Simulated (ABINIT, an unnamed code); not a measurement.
# Cu2WS4 (P-42m): G0W0 on several meshes in ABINIT, part 2 of 2

How does the mesh move the gap of Cu2WS4 (P-42m)?

ABINIT 10.8.3; LDA and many-body steps on it, plane waves. Known limits of the many-body steps: not at the basis limit; d shell near the gap, gap tends to lie low; no spin-orbit coupling; coarse k mesh.

So far. Step 4 (2×2×2): The gap on the mesh goes from 1.37 eV to 2.72 eV, a correction of +1.34 eV. Step 5 (Empty states on the mesh, 4×4×4 mesh, 188 bands): On this mesh the gap is 1.373 eV.

In doubt: a PseudoDojo file used here is known to give poor structures and forces, which bears on pressures, cells, forces and phonons.

### 7. 4×4×4

This step: G0W0 on LDA, plane waves, norm-conserving pseudopotentials.

Input file run.abi:

```
acell 3*1.0 Angstrom
rprim 
  5.414008660000 0.000000000000 0.000000000000
  0.000000000000 5.414008660000 0.000000000000
  0.000000000000 0.000000000000 5.483928590000
ntypat 3
znucl 29 74 16
natom 7
typat 1 1 2 3 3 3 3
xred 
  0.000000000000 0.500000000000 0.000000000000
  0.500000000000 0.000000000000 0.000000000000
  0.000000000000 0.000000000000 0.000000000000
  0.238152940000 0.761847060000 0.235190380000
  0.761847060000 0.761847060000 0.764809620000
  0.238152940000 0.238152940000 0.764809620000
  0.761847060000 0.238152940000 0.235190380000
pp_dirpath "pseudos"
pseudos "Cu.upf, W.upf, S.upf"
ecut 38
ngkpt 4 4 4
nshiftk 1
shiftk 0 0 0
kptopt 1
chksymbreak 0
istwfk *1
occopt 1
irdwfk 1
optdriver 4
nband 172
gwcalctyp 0
ecutsigx 38
symsigma 1
nkptgw 3
kptgw 
  0.5000000000 0.5000000000 0.5000000000
  0.5000000000 0.0000000000 0.0000000000
  0.0000000000 0.0000000000 0.0000000000
bdgw 
  36 40
  37 40
  36 40
ecuteps 5.2
irdscr 1
ppmodel 1
indata_prefix "in"
outdata_prefix "out"
tmpdata_prefix "tmp"
```

The run is started by

```
OMP_NUM_THREADS=1 mpirun -n 4 abinit run.abi > log
```

Numbers of over 12 decimals in the logs are rounded to 6 here.

The program printed:

```text
.Version 10.8.3 of ABINIT. v10.8.2 released Aug 2026.

 Symmetries : space group P-4 2 m (#111); Bravais tP (primitive tetrag.)
[... echo of the input left out ...]
== DATASET  1 ==================================================================
-   mpi_nproc: 4, omp_nthreads: 1 (-1 if OMP is not activated)

--- !DatasetInfo
iteration_state: {dtset: 1, }
dimensions: {natom: 7, nkpt: 18, mband: 172, nsppol: 1, nspinor: 1, nspden: 1, mpw: 12168, }
cutoff_energies: {ecut:  38.0, pawecutdg:  -1.0, }
electrons: {nelect:   7.60000000E+01, charge:   0.00000000E+00, occopt:   1.00000000E+00, tsmear:   1.00000000E-02, }

 SIGMA: Calculation of the GW corrections

 Based on a program developped by R.W. Godby, V. Olevano, G. Onida, and L. Reining.
 Incorporated in ABINIT by V. Olevano, G.-M. Rignanese, and M. Torrent.
.Using double precision arithmetic ; gwpc =  8

[... cell and pseudopotentials left out ...]
--------------------------------------------------------------------------------

 ==== K-mesh for the wavefunctions ====
 Number of points in the irreducible wedge :    18
[... list of points left out ...]
 Together with  8 symmetry operations and time-reversal symmetry
 yields    64 points in the full Brillouin Zone.

 ==== Q-mesh for screening function ====
 Number of points in the irreducible wedge :    18
[... list of points left out ...]
 Together with  8 symmetry operations and time-reversal symmetry
 yields    64 points in the full Brillouin Zone.

 vcoul_init : cutoff-mode = AUXILIARY_FUNCTION
 q-points for optical limit:   1
     1)      0.000010    0.000020    0.000030
 setmesh: FFT mesh size selected  =    60x   60x   60
          total number of points  =       216000

 Number of electrons calculated from density =   76.0000; Expected =   76.0000
[...]
number of plane-waves for wavefunctions         12149
 number of bands                                   172
 number of q-points in IBZ                          18
 number of frequencies                               2
 number of real frequencies                          1
 number of imag frequencies                          1

 matrix elements of self-energy operator (all in [eV])

 Perturbative Calculation

--- !SelfEnergy_ee
iteration_state: {dtset: 1, }
kpoint     : [   0.500,    0.500,    0.500, ]
spin       : 1
KS_gap     :    2.184
QP_gap     :    3.476
Delta_QP_KS:    1.293
data: !SigmaeeData |
     Band     E0 <VxcDFT>   SigX SigC(E0)      Z dSigC/dE  Sig(E)    E-E0       E
       36   3.515 -19.424 -23.495   3.602   0.752  -0.330 -19.777  -0.353   3.162
       37   3.515 -19.424 -23.495   3.602   0.752  -0.330 -19.777  -0.353   3.162
       38   3.524 -21.291 -25.678   4.030   0.749  -0.335 -21.558  -0.267   3.256
[...]
--- !SelfEnergy_ee
iteration_state: {dtset: 1, }
kpoint     : [   0.500,    0.000,    0.000, ]
spin       : 1
KS_gap     :    1.735
QP_gap     :    3.122
Delta_QP_KS:    1.387
data: !SigmaeeData |
     Band     E0 <VxcDFT>   SigX SigC(E0)      Z dSigC/dE  Sig(E)    E-E0       E
[...]
--- !SelfEnergy_ee
iteration_state: {dtset: 1, }
kpoint     : [   0.000,    0.000,    0.000, ]
spin       : 1
KS_gap     :    1.966
QP_gap     :    3.360
Delta_QP_KS:    1.394
data: !SigmaeeData |
     Band     E0 <VxcDFT>   SigX SigC(E0)      Z dSigC/dE  Sig(E)    E-E0       E
[...]
39   5.063 -17.282 -13.148  -2.605   0.778  -0.286 -16.093   1.189   6.252
       40   5.239 -19.488 -15.537  -2.332   0.773  -0.293 -18.236   1.252   6.491

== END DATASET(S) ==============================================================
================================================================================

 -outvars: echo values of variables after computation  --------
           etotal      0.0000000000E+00
            nband         172
             nkpt          18
          spgroup         111
 [... the other variables as echoed above ...]

 Calculation completed.
```

This step gave:

```
G0W0 gap on the points computed              : 2.667 eV
starting gap on the mesh                     : 1.373 eV
k of the valence top                         : 0.5, 0.5, 0.5
k of the conduction bottom                   : 0.5, 0, 0
Z at the valence top                         : 0.749
Z at the conduction bottom                   : 0.781
least direct G0W0 gap on the computed points : 3.122 eV
```

Against G0W0 in ABINIT (2×2×2 mesh, 172 bands, screening to 141.5 eV, Godby-Needs plasmon pole), the gap moves by −0.049 eV.

### 8. The runs together

```csv
run,mesh,bands,screening cutoff (eV),DFT gap (eV),gap on the mesh (eV),direct (eV),ε∞ used
2×2×2,2×2×2,172,141.5,1.373,2.716,3.164,4.94
4×4×4,4×4×4,172,141.5,1.373,2.667,3.122,4.74
```

### 9. Results

```yaml
2x2x2: 2.716 eV
4x4x4: 2.667 eV
known_limits: not at the basis limit; d shell near the gap, gap tends to lie low; no spin-orbit coupling; coarse k mesh
```

What this shows: 4×4×4: −0.049 eV against 2×2×2. Bands and cutoff are finite, so the gap is not at the basis limit. The miss can reach some tenths of an eV and take either sign; the mesh is an error of its own. In the G0W0 runs levels were corrected at 3 k points alone, so a gap called «on the mesh» is the least over those, and an edge elsewhere would be missed. The 2×2×2 mesh is coarse for this cell, which bears on the long-range parts of exchange and screening. A d shell, filled or nearly so, lies near the gap. One-shot GW converges very slowly in bands there, not always from below, and on a semilocal start the gap tends to come out low; starts rich in exact exchange can overshoot instead. The many-body steps are scalar-relativistic: spin-orbit coupling is not in them.

[Paths, hosts, dates, memory and timing lines, banners, echoed tables and standing remarks are left out of the program output.]

[Logs are printed without paths, hosts, clocks, repeated set-up lines and the standing remarks that a program may print on its own settings, such as how far it seeks lower states.]

[Runs of the session that timed out or met a known fault of the program may be left out.]

[Hosts, paths, dates, database ids (printed as entryN), source tags and the programs' standing remarks are cut or masked in the printed files.]

[G0W0 gaps are taken among the corrected bands and points alone; a level outside them can change the order at an edge.]

[Where the unnamed code stands beside ABINIT at settings called matched, ABINIT's density can come from a denser mesh and the files from another edition; pairs whose starting gaps differed by over 0.03 eV were left out, so agreement reads better than it is.]
